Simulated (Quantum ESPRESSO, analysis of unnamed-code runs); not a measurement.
# Calculated records

**Vibrations at H_i in LiCl (Fm-3m) from displaced atoms (Quantum ESPRESSO)**

The cell holds 55 atoms: 27 Li, 27 Cl and 1 H. Cell: a = 10.911 Å, b = 10.911 Å, c = 10.911 Å, α = 60.0°, β = 60.0°, γ = 60.0°. It derives from LiCl. Nearest the centre at fractional (0.417, 0.583, 0.583): Cl28 at 1.15 Å, H55 at 1.23 Å, Li35 at 1.62 Å, Cl16 at 2.57 Å, Cl34 at 2.88 Å, Cl12 at 2.89 Å, Cl30 at 2.94 Å, Li51 at 2.98 Å. The cell carries charge +1.

| Quantity | Value |
| --- | --- |
| method | Quantum ESPRESSO plane-wave DFT, PBE, JTH 2.0 PBE potentials; relaxation of all atoms of a defect supercell at fixed charge in a uniform background (and 2 further levels or steps) |
| program | Quantum ESPRESSO 7.5 and analysis of the unnamed code runs 0.2.0 |
| settings of one run | cutoff 544.228 eV, 143 bands, potential files Li: Li.GGA_PBE-JTH.UPF, Cl: Cl.GGA_PBE-JTH.UPF, H: H.GGA_PBE-JTH.UPF, valence Li: 3.0, Cl: 7.0, H: 1.0 e, potential kinds Li: paw, Cl: paw, H: paw |
| cost | 31 runs, 26 min in all on 4 MPI ranks of Intel Xeon Platinum 8375C at 2.90GHz (Ice Lake), shared host (the runs of this entry) |
| notes | The cell carries charge +1 in a uniform background. The program’s warnings: negative rho. Limits: harmonic modes at zero temperature, one cell at the zone centre, and PBE’s own bond lengths, which move frequencies by a few per cent; hydrogen in a bridge or a short hydrogen bond is strongly anharmonic, and modes on the outer displaced atoms depend on the cut. |
| atoms displaced | 5 |
| highest modes | 953, 947, 729, 342 cm⁻¹ |
| highest mode lies on | H55, share 0.95 |

The highest mode lies at 953 cm⁻¹, with a share of 0.95 on H55. In the relaxed cell the nearest neighbours of H55 are Cl28 at 1.55 Å, Cl16 at 1.56 Å and Li33 at 2.24 Å.

[Hosts, paths, dates, database ids (printed as entryN), source tags and the programs' standing remarks are cut or masked in the printed files.]
